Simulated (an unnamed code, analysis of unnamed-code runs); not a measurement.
# NaTaO3 (Cmcm), nudged elastic band: V_O hop (3.2 Å) (q = 0)

How high is the barrier when O changes place in NaTaO3 (Cmcm)? The case: V_O hop (3.2 Å), charge 0, in a cell of 40 host atoms with 1 O taken out.

Program: the unnamed code. Level of theory: plane-wave PAW DFT, PBEsol; nudged elastic band between two relaxed defect structures. Results are calculated unless marked as measured.

Most raw output is cut from this account.

### 1. Set-up

The cell holds 39 atoms: 8 Na, 8 Ta and 23 O. Cell: a = 7.730 Å, b = 7.813 Å, c = 7.818 Å, α = 90.0°, β = 90.0°, γ = 90.0°. It derives from NaTaO3 (space group Cmcm). Nearest the centre at fractional (0.999, 0.500, 0.500): O34 at 1.60 Å, Na7 at 1.95 Å, Na5 at 1.95 Å, O27 at 2.28 Å, O31 at 2.28 Å, Ta14 at 2.74 Å, Ta10 at 2.74 Å, Ta9 at 2.75 Å.

The cell's shortest repeat is 7.7 Å.

### 2. Relaxation of the start point, charge 0

The ends come first: from an unrelaxed start the top is counted from too high an energy, and the barrier comes out too low. Small random displacements break the symmetry of the ideal sites, so that the defect can distort if it gains by it.

q0.start/input.yaml

```yaml
crystal:
  lattice:
    - [7.73046221, 0.0, 0.0]
    - [0.0, 7.81271667, 0.0]
    - [0.0, 0.0, 7.81842712]
  atoms:
    - { symbol: Na, position: [0.0, 0.01057051, 0.25] }
    - { symbol: Na, position: [0.5, 0.51057051, 0.25] }
    - { symbol: Na, position: [0.0, 0.98942949, 0.75] }
    - { symbol: Na, position: [0.5, 0.48942949, 0.75] }
    - { symbol: Na, position: [0.0, 0.50321817, 0.25] }
    - { symbol: Na, position: [0.5, 0.00321817, 0.25] }
    - { symbol: Na, position: [0.0, 0.49678183, 0.75] }
    - { symbol: Na, position: [0.5, 0.99678183, 0.75] }
[... 27 atom lines left out ...]
    - { symbol: O, position: [0.70859631, 0.0, 0.0] }
    - { symbol: O, position: [0.70859631, 0.0, 0.5] }
    - { symbol: O, position: [0.29140369, 0.0, 0.0] }
    - { symbol: O, position: [0.79140369, 0.5, 0.0] }
basis:
  ecutwfc: 420
  xc_grid: 2
hamiltonian:
  xc: pbesol
kpoints:
  mp_grid: { grid: [1, 1, 1], shift: [0.25, 0.25, 0.25] }
scf:
  occupations: { method: fixed }
  max_iter: 60
output:
  forces: true
relax:
  f_tol: 0.02
  max_steps: 70
  random_displacement: { amplitude: 0.03, seed: 6865 }
```

On the command line:

```sh
> dft run input.yaml --threads 4 --pin off --max-ram 7536MiB --backend cpu --events-out ev --progress --plain --runs-dir out
```

It took 46 s on 4 threads of Arm Neoverse V2, shared host; peak memory 0.78 GiB.

Relaxation path:

```tsv
step	energy less that of the first step (eV)	largest force component (eV/Å)
1	0.0000	1.1978
2	-0.3261	0.5218
3	-0.3998	0.4254
4	-0.4355	0.2423
5	-0.4048	0.7693
6	-0.4789	0.1243
7	-0.4708	0.5850
8	-0.4969	0.0731
9	-0.5100	0.1713
10	-0.5088	0.4712
11	-0.5202	0.0892
12	-0.5255	0.1066
13	-0.5237	0.0693
14	-0.5276	0.0375
15	-0.5278	0.0185
```

Relaxation steps 5, 7, 10, 13 were tried and not accepted.

The atoms that moved most (Å, from the sites as typed, ahead of the random displacement, the mean shift of all atoms taken out):

```tsv
atom	dx	dy	dz	length
O33	0.044	-0.001	-0.240	0.244
O37	0.085	-0.002	0.218	0.234
O17	-0.044	0.227	0.000	0.231
O39	-0.060	-0.004	0.219	0.227
O24	-0.070	-0.214	0.004	0.225
O34	-0.045	-0.008	-0.217	0.222
O36	0.055	-0.002	-0.208	0.215
O20	0.021	-0.212	0.010	0.213
```

Final coordinates:

```xyz
39
Lattice="7.7305 0.0000 0.0000 0.0000 7.8127 0.0000 0.0000 0.0000 7.8184" Properties=species:S:1:pos:R:3 pbc="T T T"
Na    0.0343    0.0373    1.9449
Na    3.9208    3.9692    1.9955
Na   -0.1206    7.7371    5.9043
Na    3.7871    3.8202    5.8950
Na    0.0445    4.0205    1.9529
Na    3.9389    0.0719    1.9224
Na   -0.0711    3.8256    5.8939
Na    3.8324    7.7798    5.8952
Ta    2.0007    5.8970    3.9999
Ta    5.7190    1.9515    3.9187
Ta    1.9459    5.8568    0.0923
Ta    5.7886    1.9553    0.0247
Ta    1.8564    1.9167    3.8467
Ta    5.8434    5.8359    3.9167
Ta    1.9194    1.9691   -0.0490
Ta    5.7941    5.8580    0.0076
O     1.5797    2.1285    1.9598
O     5.4985    6.0192    1.9685
O     2.2127    1.8906    5.8399
O     6.1192    5.6933    5.8792
O     1.6857    6.0361    5.8597
O     5.5416    2.1913    5.8746
O     2.1980    5.6452    1.9775
O     6.0284    1.6877    1.9643
O    -0.0016    6.1253    0.2986
O     3.8498    2.2084    0.2979
O     0.0121    1.7215    4.2167
O     3.8781    5.5282    4.2271
O    -0.0129    1.6812    7.5353
O     3.8660    5.5893    7.5413
O     0.0376    6.0603    3.6517
O     3.8500    2.2085    3.6191
O     2.2931   -0.0039    3.6742
O     6.0692    3.8959    3.6973
O     1.6500    3.9121   -0.1681
O     5.5287   -0.0046   -0.2028
O     5.5588   -0.0048    4.1323
O     2.1904   -0.0008    0.1616
O     6.0543    3.8997    0.2244
```

Neighbours of O34 at the end:

```tsv
atom	distance (Å)
Ta14	1.965
Ta10	1.988
Na5	2.443
Na7	2.713
Na2	2.742
O31	2.752
O28	2.783
O32	2.789
O27	2.792
O18	2.797
O24	2.807
O22	2.815
O20	2.827
```

This step gave:

```yaml
free_energy: -103201.3615 eV
largest_move_from_the_ideal_geometry_of_this_structure_a_common_shift_of_the_far_atoms_taken_out: 0.2551 Å
```

The relaxation gained 0.528 eV and ended with a largest force component of 0.018 eV/Å.

### 3. Relaxation of the end point, charge 0

The end point is relaxed in the same cell and settings, so that the two energies compare.

q0.end/input.yaml

```yaml
crystal:
  lattice:
    - [7.73046221, 0.0, 0.0]
    - [0.0, 7.81271667, 0.0]
    - [0.0, 0.0, 7.81842712]
  atoms:
    - { symbol: Na, position: [0.0, 0.01057051, 0.25] }
    - { symbol: Na, position: [0.5, 0.51057051, 0.25] }
[... 2 atom lines left out ...]
    - { symbol: Na, position: [0.0, 0.50321817, 0.25] }
[... 1 atom line left out ...]
    - { symbol: Na, position: [0.0, 0.49678183, 0.75] }
[... 1 atom line left out ...]
    - { symbol: Ta, position: [0.25, 0.75, 0.5] }
    - { symbol: Ta, position: [0.75, 0.25, 0.5] }
[... 2 atom lines left out ...]
    - { symbol: Ta, position: [0.25, 0.25, 0.5] }
    - { symbol: Ta, position: [0.75, 0.75, 0.5] }
[... 2 atom lines left out ...]
    - { symbol: O, position: [0.21061293, 0.24381147, 0.25] }
[... 2 atom lines left out ...]
    - { symbol: O, position: [0.78938707, 0.75618853, 0.75] }
[... 3 atom lines left out ...]
    - { symbol: O, position: [0.78938707, 0.24381147, 0.25] }
[... 2 atom lines left out ...]
    - { symbol: O, position: [0.0, 0.21025195, 0.53856948] }
[... 3 atom lines left out ...]
    - { symbol: O, position: [0.0, 0.78974805, 0.46143052] }
[... 2 atom lines left out ...]
    - { symbol: O, position: [1.206519, 0.5, 0.5] }
[... 4 atom lines left out ...]
    - { symbol: O, position: [0.79140369, 0.5, 0.0] }
basis:
  ecutwfc: 420
  xc_grid: 2
hamiltonian:
  xc: pbesol
kpoints:
  mp_grid: { grid: [1, 1, 1], shift: [0.25, 0.25, 0.25] }
scf:
  occupations: { method: fixed }
  max_iter: 60
output:
  forces: true
relax:
  f_tol: 0.02
  max_steps: 70
  random_displacement: { amplitude: 0.03, seed: 6865 }
```

Wall time 58 s (4 threads); peak memory 0.78 GiB; 3.6 min of CPU time.

Step by step:

```tsv
step	energy less that of the first step (eV)	largest force component (eV/Å)
1	0.0000	1.8195
2	-0.3773	0.4183
3	-0.4515	0.4437
4	-0.4798	0.2389
5	-0.4186	0.8709
6	-0.5133	0.1256
7	-0.5242	0.1440
8	-0.5309	0.1257
9	-0.5166	0.2652
10	-0.5521	0.1178
11	-0.5472	0.2351
12	-0.5594	0.1163
13	-0.5551	0.1230
14	-0.5603	0.1002
15	-0.5594	0.0561
16	-0.5612	0.0282
17	-0.5615	0.0269
18	-0.5615	0.0299
19	-0.5588	0.0674
20	-0.5619	0.0051
```

Relaxation steps 5, 9, 11, 13, 15, 19 were tried and not accepted.

The atoms that moved most (Å, from the sites as typed, ahead of the random displacement, the mean shift of all atoms taken out):

```tsv
atom	dx	dy	dz	length
O37	-0.041	0.002	0.240	0.243
O33	-0.084	0.002	-0.220	0.235
O34	0.061	0.007	0.221	0.230
O35	0.057	0.004	-0.221	0.229
O21	0.070	0.216	-0.005	0.227
O20	0.041	-0.218	0.001	0.222
O38	-0.055	0.001	0.211	0.218
O17	-0.018	0.215	-0.009	0.215
```

Neighbours of O34 at the end:

```tsv
atom	distance (Å)
Ta13	1.967
Ta9	1.987
Na7	2.440
Na5	2.722
Na4	2.738
O27	2.751
O32	2.783
O28	2.788
O31	2.792
O19	2.797
O21	2.807
O23	2.816
O17	2.828
```

Read from the output:

- free energy: -103201.3619 eV
- largest move from the ideal geometry of this structure, a common shift of the far atoms taken out: 0.2567 Å

The relaxation gained 0.562 eV and ended with a largest force component of 0.0051 eV/Å. The end lies within 1 meV of the start.

### 4. Nudged elastic band, charge 0

3 movable images are laid between the ends on straight lines. Each image feels the true force across the path and a spring force along it. The highest image is set to climb to the top of the path.

This step: plane-wave PAW DFT, PBEsol; nudged elastic band between two relaxed defect structures.

q0.neb/input.yaml

```yaml
crystal:
  lattice:
    - [7.73046221, 0.0, 0.0]
    - [0.0, 7.81271667, 0.0]
    - [0.0, 0.0, 7.81842712]
  atoms:
    - { symbol: Na, position: [0.00444015, 0.00477824, 0.24875933] }
    - { symbol: Na, position: [0.50718635, 0.50804664, 0.2552365] }
    - { symbol: Na, position: [-0.015598, 0.99032199, 0.75517122] }
    - { symbol: Na, position: [0.48989454, 0.4889717, 0.753987] }
    - { symbol: Na, position: [0.00575932, 0.51461034, 0.24977893] }
    - { symbol: Na, position: [0.50952529, 0.00920628, 0.24588034] }
    - { symbol: Na, position: [-0.00919598, 0.4896607, 0.75384618] }
    - { symbol: Na, position: [0.49575257, 0.99578727, 0.75401787] }
    - { symbol: Ta, position: [0.25881231, 0.75478889, 0.51160102] }
    - { symbol: Ta, position: [0.73979739, 0.24977991, 0.50121308] }
    - { symbol: Ta, position: [0.25171351, 0.74965013, 0.01181081] }
    - { symbol: Ta, position: [0.74880722, 0.25027362, 0.00315439] }
    - { symbol: Ta, position: [0.24013714, 0.24533413, 0.49200519] }
    - { symbol: Ta, position: [0.75589894, 0.74697285, 0.50095189] }
    - { symbol: Ta, position: [0.24828534, 0.25203416, -0.00627119] }
    - { symbol: Ta, position: [0.74951461, 0.74979999, 0.0009702] }
    - { symbol: O, position: [0.2043514, 0.27243942, 0.2506701] }
    - { symbol: O, position: [0.71128063, 0.77043457, 0.25177443] }
    - { symbol: O, position: [0.2862372, 0.24198919, 0.74693594] }
    - { symbol: O, position: [0.79156792, 0.72872616, 0.75196488] }
    - { symbol: O, position: [0.21805792, 0.77260302, 0.74947743] }
    - { symbol: O, position: [0.71684954, 0.28048428, 0.75137649] }
    - { symbol: O, position: [0.28433453, 0.72255982, 0.25292969] }
    - { symbol: O, position: [0.77982041, 0.21602063, 0.2512338] }
    - { symbol: O, position: [-0.00020225, 0.78401511, 0.03819322] }
    - { symbol: O, position: [0.4980038, 0.28266751, 0.03810267] }
    - { symbol: O, position: [0.00156114, 0.22034638, 0.53932938] }
    - { symbol: O, position: [0.50167061, 0.70758669, 0.54066055] }
    - { symbol: O, position: [-0.00167029, 0.2151833, 0.96378436] }
    - { symbol: O, position: [0.50009518, 0.71541052, 0.96456055] }
    - { symbol: O, position: [0.0048654, 0.77569903, 0.46705799] }
    - { symbol: O, position: [0.4980328, 0.28268252, 0.46288933] }
    - { symbol: O, position: [0.29663283, -0.00049328, 0.46993499] }
    - { symbol: O, position: [0.78510656, 0.49866151, 0.47289992] }
    - { symbol: O, position: [0.21344256, 0.50073138, -0.02150244] }
    - { symbol: O, position: [0.71518883, -0.00058989, -0.02593781] }
    - { symbol: O, position: [0.71908212, -0.00061465, 0.52853727] }
    - { symbol: O, position: [0.28334082, -0.00010239, 0.02066992] }
    - { symbol: O, position: [0.78317142, 0.49914915, 0.02869547] }
basis:
  ecutwfc: 420
  xc_grid: 2
hamiltonian:
  xc: pbesol
kpoints:
  mp_grid: { grid: [1, 1, 1], shift: [0.25, 0.25, 0.25] }
scf:
  occupations: { method: fixed }
  max_iter: 60
output:
  forces: true
neb:
  images: 3
  f_tol: 0.05
  climbing: true
  initial_path: linear
  max_iterations: 45
  order_check: false
  final_atoms:
    - { symbol: Na, position: [0.01590251, 0.00888195, 0.24711333] }
    - { symbol: Na, position: [0.50949122, 0.50952562, 0.24819289] }
[... 2 atom lines left out ...]
    - { symbol: Na, position: [0.00861821, 0.50885452, 0.2479952] }
[... 1 atom line left out ...]
    - { symbol: Na, position: [-0.00590496, 0.48478227, 0.75224795] }
[... 1 atom line left out ...]
    - { symbol: Ta, position: [0.26011157, 0.74879812, 0.5008165] }
    - { symbol: Ta, position: [0.74140113, 0.24448268, 0.4907301] }
[... 2 atom lines left out ...]
    - { symbol: Ta, position: [0.24417626, 0.25172129, 0.50133191] }
    - { symbol: Ta, position: [0.7596783, 0.75372829, 0.51003705] }
[... 2 atom lines left out ...]
    - { symbol: O, position: [0.20884139, 0.27055354, 0.25044585] }
[... 2 atom lines left out ...]
    - { symbol: O, position: [0.79529006, 0.72758483, 0.75177263] }
    - { symbol: O, position: [0.22016868, 0.78318417, 0.75104331] }
[... 5 atom lines left out ...]
    - { symbol: O, position: [-0.00453617, 0.22312888, 0.53552577] }
[... 3 atom lines left out ...]
    - { symbol: O, position: [-0.0015851, 0.77817887, 0.46308148] }
[... 2 atom lines left out ...]
    - { symbol: O, position: [1.21499475, 0.50017043, 0.52992584] }
[... 4 atom lines left out ...]
    - { symbol: O, position: [0.78679135, 0.49831385, 0.02314255] }
```

Elapsed: 4.2 min, on 4 threads; peak memory 1.8 GiB.

The path, image by image:

```tsv
image	path (Å)	energy (eV)	O34: x, y, z (Å)
0	0.000	0.0000	6.069, 3.896, 3.697
1	1.368	0.6252	6.567, 3.847, 3.953
2	2.730	3.2026	7.724, 3.893, 3.918
3	4.097	0.6383	8.887, 3.954, 3.883
4	5.470	-0.0004	9.392, 3.908, 4.143
```

Read from the output:

- free energy: -103198.1589 eV
- barrier forward: 3.203 eV
- barrier backward: 3.203 eV
- end less start: -4.15e-4 eV
- hop length: 3.353 Å

Track of the atom that was set to move:

```tsv
image	x (Å)	y (Å)	z (Å)	nearest neighbour	distance (Å)
0	6.069	3.896	3.697	Ta	1.965
1	6.567	3.847	3.953	Ta	1.935
2	7.724	3.893	3.918	Na	2.222
3	8.887	3.954	3.883	Ta	1.933
4	9.392	3.908	4.143	Ta	1.967
```

The band met its tolerance of 0.05 eV/Å after 22 iterations, with image 2 on top (the start counts as 0). O34, which moves farthest between the ends, has 2 Ta at 1.97 to 1.99 Å nearest at the start and 2 Na at 2.22 Å, 2 Ta at 2.26 Å and 2 O at 2.53 Å at the top.

### 5. Single point at the start point, PBEsol, denser k-mesh

Three single points on a mesh of more k-points (start, top, end) test the sampling. The start is shown; top and end are run alike.

This step: plane-wave PAW DFT, PBEsol; single point of a defect supercell on a structure of the PBEsol path.

q0.start.mesh/input.yaml

```yaml
crystal:
  lattice:
    - [7.73046221, 0.0, 0.0]
    - [0.0, 7.81271667, 0.0]
    - [0.0, 0.0, 7.81842712]
  atoms:
    - { symbol: Na, position: [0.00444015, 0.00477824, 0.24875933] }
    - { symbol: Na, position: [0.50718635, 0.50804664, 0.2552365] }
[... 2 atom lines left out ...]
    - { symbol: Na, position: [0.00575932, 0.51461034, 0.24977893] }
[... 1 atom line left out ...]
    - { symbol: Na, position: [-0.00919598, 0.4896607, 0.75384618] }
[... 1 atom line left out ...]
    - { symbol: Ta, position: [0.25881231, 0.75478889, 0.51160102] }
    - { symbol: Ta, position: [0.73979739, 0.24977991, 0.50121308] }
[... 2 atom lines left out ...]
    - { symbol: Ta, position: [0.24013714, 0.24533413, 0.49200519] }
    - { symbol: Ta, position: [0.75589894, 0.74697285, 0.50095189] }
[... 2 atom lines left out ...]
    - { symbol: O, position: [0.2043514, 0.27243942, 0.2506701] }
[... 2 atom lines left out ...]
    - { symbol: O, position: [0.79156792, 0.72872616, 0.75196488] }
    - { symbol: O, position: [0.21805792, 0.77260302, 0.74947743] }
[... 5 atom lines left out ...]
    - { symbol: O, position: [0.00156114, 0.22034638, 0.53932938] }
[... 3 atom lines left out ...]
    - { symbol: O, position: [0.0048654, 0.77569903, 0.46705799] }
[... 2 atom lines left out ...]
    - { symbol: O, position: [0.78510656, 0.49866151, 0.47289992] }
[... 4 atom lines left out ...]
    - { symbol: O, position: [0.78317142, 0.49914915, 0.02869547] }
basis:
  ecutwfc: 420
  xc_grid: 2
hamiltonian:
  xc: pbesol
kpoints:
  mp_grid: { grid: [2, 2, 2], shift: [0.5, 0.5, 0.5] }
scf:
  occupations: { method: fixed }
  max_iter: 60
output:
  forces: true
  eigenvalues: true
checkpoint:
  write: "../q0.start.mesh.run"
  compress: false
  write_wavefunctions: false
  write_every: 100000
```

It took 15 s on 4 threads; peak memory 1.9 GiB.

Read from the output:

```
free energy : -103201.1829 eV
```

### 6. Barrier from single points, PBEsol, denser k-mesh

Analysis of the runs above: barrier from PBEsol single points on the PBEsol path.

It gives:

```
barrier forward  : 3.313 eV
barrier backward : 3.315 eV
end less start   : -0.002122 eV
```

This gives 3.313 eV against the band's 3.203 eV (backward 3.315 against 3.203 eV). This mesh holds only the band's own point and its sign variants, so it tests the average over those and no finer sampling.

### 7. Band with another choice: lower cutoff

A lower cutoff tests how well basis errors cancel along the path.

This step: plane-wave PAW DFT, PBEsol; nudged elastic band between two relaxed defect structures.

q0.try0/input.yaml, as its differences from q0.neb/input.yaml of step 4:

```diff
@@ -46,3 +46,3 @@
 basis:
-  ecutwfc: 420
+  ecutwfc: 350
   xc_grid: 2
@@ -62,3 +62,3 @@
   initial_path: linear
-  max_iterations: 45
+  max_iterations: 30
   order_check: false
```

Wall time 2.7 min (4 threads); peak memory 1.4 GiB; 8 min of CPU time.

The run converged with other settings, drawn as a test and not checked for convergence; the results below rest on the first set.

What was changed: lower cutoff.

Its highest image lies 3.21 eV above the start; the sound band gave 3.20 eV.

Here the change did no harm: 3.208 eV against the band's 3.203 eV.

### 8. Outcome

| Quantity | Value |
| --- | --- |
| barrier forward | 3.20 eV |
| barrier backward | 3.20 eV |
| end less start | 0.00 eV |
| hop length | 3.35 Å |
| band iterations, as the log counts them | 22 |
| barrier from single points, PBEsol, denser k-mesh | 3.31 eV |

**Reading.** The top of the band lies 3.20 eV above the start and 3.20 eV above the end, which are alike in energy and neighbours. On the mesh of more k-points the top lies 3.31 eV above the start and 3.31 eV above the end, so the band's own sampling is not converged. The order of the top as a saddle was not checked for all atoms, so a bent path could be lower. Keep in mind: one k-point off the zone centre stands for the whole zone; periodic copies of the defect are only 7.7 Å apart; spin–orbit coupling, which can matter with heavy atoms, is left out.

[Logs are printed without paths, hosts, clocks, repeated set-up lines and the standing remarks that a program may print on its own settings, such as how far it seeks lower states.]

[Hosts, paths, dates, database ids (printed as entryN), source tags and the programs' standing remarks are cut or masked in the printed files.]
